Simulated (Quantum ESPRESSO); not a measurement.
## E(M) of MnAu

Aim: the energy of MnAu as a function of the total spin moment of its primitive cell.

Method: PBE; plane waves with GBRV 1.5 PBE potentials, no spin-orbit coupling, in Quantum ESPRESSO 7.5.

Most raw output is cut from this account.

**1. The structure**

It takes space group P4/mmm (No. 123, tetragonal). Conventional cell: a = 3.189 Å, b = 3.189 Å, c = 3.310 Å, α = 90.00°, β = 90.00°, γ = 90.00°. Nearest to Mn lie 8 Au at 2.80 Å. Nearest to Au lie 8 Mn at 2.80 Å. Farther neighbours are not listed.

The cell comes from Materials Project 2023-11-01, a database of computed structures, and need not be the stable phase.

**2. The free run**

ASE passes magmoms on as starting_magnetization. pw.x reads values of 1 or more as Bohr magnetons; where all are smaller, it reads them as fractions of the valence charge.

pw.py

```python
from ase import Atoms
from ase.calculators.espresso import Espresso, EspressoProfile

atoms = Atoms(['Mn', 'Au'],
    cell=[[3.188725, 0.0, 0.0],
         [0.0, 3.188725, 0.0],
         [0.0, 0.0, 3.309863]],
    scaled_positions=[[0.5, 0.5, 0.5],
         [0.0, 0.0, 0.0]],
    pbc=True,
    magmoms=[3.5, 0.0])
input_data = {
    'control': {'calculation': 'scf', 'prefix': 'pwscf', 'outdir': './tmp', 'disk_io': 'nowf'},
    'system': {'ecutwfc': 40.0, 'ecutrho': 280.0, 'nbnd': 22, 'occupations': 'smearing', 'smearing': 'fd', 'degauss': 0.00734986, 'nspin': 2},
    'electrons': {'conv_thr': 4e-09, 'electron_maxstep': 150, 'mixing_beta': 0.3},
}
atoms.calc = Espresso(
    profile=EspressoProfile(command='mpirun -n 2 pw.x -nk 2', pseudo_dir='pseudo'),
    pseudopotentials={'Mn': 'mn_pbe_v1.5.uspp.F.UPF', 'Au': 'au_pbe_v1.uspp.F.UPF'},
    input_data=input_data,
    kpts=(8, 8, 8),
    koffset=(0, 0, 0))
atoms.get_potential_energy()
energy = atoms.calc.results['free_energy']
print(f'free energy: {energy:.6f} eV')
print('site moments (muB):', atoms.get_magnetic_moments().round(3))
```

Command:

```console
> OMP_NUM_THREADS=1 python3 pw.py > pw.log
```

It took 26 s on 2 MPI ranks of Arm Neoverse V1, shared host; peak memory 0.3 GiB.

Spin moment in the atom's sphere by atom:

```csv
atom,spin moment in the atom's sphere (μB)
Mn1,3.96
Au2,0.08
```

Read from the output:

| Property | Result |
| --- | --- |
| smearing term TS | 0.03993 eV |
| magnetization | 4.128 μB |
| absolute magnetization | 4.286 μB |
| final state | ferromagnetic |

**3. Moment fixed at 0 μB**

The two spin channels are filled to separate Fermi energies, so that the total moment meets the target. Half of the up one less the down one is the slope dE/dM.

pw.py: that of step 2 with these lines changed.

```diff
@@ -10,6 +10,6 @@
     pbc=True,
-    magmoms=[3.5, 0.0])
+    magmoms=[0.175, 0.0])
 input_data = {
     'control': {'calculation': 'scf', 'prefix': 'pwscf', 'outdir': './tmp', 'disk_io': 'nowf'},
-    'system': {'ecutwfc': 40.0, 'ecutrho': 280.0, 'nbnd': 22, 'occupations': 'smearing', 'smearing': 'fd', 'degauss': 0.00734986, 'nspin': 2},
+    'system': {'ecutwfc': 40.0, 'ecutrho': 280.0, 'nbnd': 23, 'occupations': 'smearing', 'smearing': 'fd', 'degauss': 0.00734986, 'nspin': 2, 'tot_magnetization': 0.0},
     'electrons': {'conv_thr': 4e-09, 'electron_maxstep': 150, 'mixing_beta': 0.3},
```

Command:

```console
> OMP_NUM_THREADS=1 python3 pw.py > pw.log
```

Run time: 47 s. Hardware: 2 MPI ranks; peak memory 0.3 GiB.

Read from the output:

- magnetization: 0 μB
- absolute magnetization: 0.006 μB
- half the difference of the two Fermi energies: -0.3 meV
- largest moment: 0 μB

**4. Moment fixed at 0.929 μB**

pw.py: that of step 3 with these lines changed.

```diff
@@ -10,6 +10,6 @@
     pbc=True,
-    magmoms=[0.175, 0.0])
+    magmoms=[0.929, 0.0])
 input_data = {
     'control': {'calculation': 'scf', 'prefix': 'pwscf', 'outdir': './tmp', 'disk_io': 'nowf'},
-    'system': {'ecutwfc': 40.0, 'ecutrho': 280.0, 'nbnd': 23, 'occupations': 'smearing', 'smearing': 'fd', 'degauss': 0.00734986, 'nspin': 2, 'tot_magnetization': 0.0},
+    'system': {'ecutwfc': 40.0, 'ecutrho': 280.0, 'nbnd': 23, 'occupations': 'smearing', 'smearing': 'fd', 'degauss': 0.00734986, 'nspin': 2, 'tot_magnetization': 0.929},
     'electrons': {'conv_thr': 4e-09, 'electron_maxstep': 150, 'mixing_beta': 0.3},
```

Command:

```console
> OMP_NUM_THREADS=1 python3 pw.py > pw.log
```

Run time: 54 s. Hardware: 2 MPI ranks; peak memory 0.39 GiB.

Spin moment in the atom's sphere by atom:

```csv
atom,spin moment in the atom's sphere (μB)
Mn1,1.03
Au2,-0.05
```

Read from the output:

| Property | Result |
| --- | --- |
| magnetization | 0.929 μB |
| absolute magnetization | 1.172 μB |
| half the difference of the two Fermi energies | -260.3 meV |

**5. Moment fixed at 1.858 μB**

pw.py: that of step 4 with these lines changed.

```diff
@@ -10,6 +10,6 @@
     pbc=True,
-    magmoms=[0.929, 0.0])
+    magmoms=[1.858, 0.0])
 input_data = {
     'control': {'calculation': 'scf', 'prefix': 'pwscf', 'outdir': './tmp', 'disk_io': 'nowf'},
-    'system': {'ecutwfc': 40.0, 'ecutrho': 280.0, 'nbnd': 23, 'occupations': 'smearing', 'smearing': 'fd', 'degauss': 0.00734986, 'nspin': 2, 'tot_magnetization': 0.929},
+    'system': {'ecutwfc': 40.0, 'ecutrho': 280.0, 'nbnd': 24, 'occupations': 'smearing', 'smearing': 'fd', 'degauss': 0.00734986, 'nspin': 2, 'tot_magnetization': 1.858},
     'electrons': {'conv_thr': 4e-09, 'electron_maxstep': 150, 'mixing_beta': 0.3},
```

Command:

```console
> OMP_NUM_THREADS=1 python3 pw.py > pw.log
```

Elapsed: 43 s, on 2 MPI ranks; peak memory 0.38 GiB; 86 s of CPU time.

Read from the output:

```yaml
magnetization: 1.858 μB
absolute_magnetization: 2.258 μB
half_the_difference_of_the_two_fermi_energies: -487 meV
largest_moment: 2.037 μB
```

**6. The curve**

The runs not shown differ in the target, the start and the number of states alone. The point at 4.13 μB is the free run, entered with slope zero.

The energy over the lowest by total spin moment:

```csv
total spin moment (μB a cell),energy over the lowest (meV a cell)
0.00,1630
0.93,1499
1.86,1153
2.79,610
3.71,72.1
4.13,0
4.64,119
5.57,1080
```

Table of dE/dM by total spin moment:

```csv
total spin moment (μB a cell),dE/dM (meV/μB)
0.00,-0.344
0.93,-260
1.86,-487
2.79,-652
3.71,-395
4.13,0
4.64,478
5.57,1672
```

The largest site moment by total spin moment:

```csv
total spin moment (μB a cell),largest site moment (μB)
0.00,2.1e-4
0.93,1.03
1.86,2.04
2.79,2.96
3.71,3.72
4.13,3.96
4.64,4.21
5.57,4.56
```

**7. Outcome**

| Item | Value |
| --- | --- |
| moment of the free run | 4.13 μB a cell |
| energy at zero total moment | 1630 meV a cell over the lowest |
| ΔE/ΔM² from the lowest point to 4.64 and to 3.71 μB | 446 and 422 meV/μB² |

What this shows: At zero total moment the site moments vanish, so the 1630 meV a cell is the energy of forming them. The points show one minimum alone. The cell holds one seeded atom, so opposed orders, which may lie lower, cannot form in it. Energies are free energies at an electronic temperature of 1160 K, which lowers moments and differences where the moments are itinerant.

[Logs and program files are shortened in this print: banners, set-up blocks, solver, clock and traceback lines can be left out without a mark of their own.]

[Logs are printed without paths, hosts, clocks, repeated set-up lines and the standing remarks that a program may print on its own settings, such as how far it seeks lower states.]

[Hosts, paths, dates, database ids (printed as entryN), source tags and the programs' standing remarks are cut or masked in the printed files.]

[Where a cell is said to come from a database of computed structures, the database is the Materials Project.]
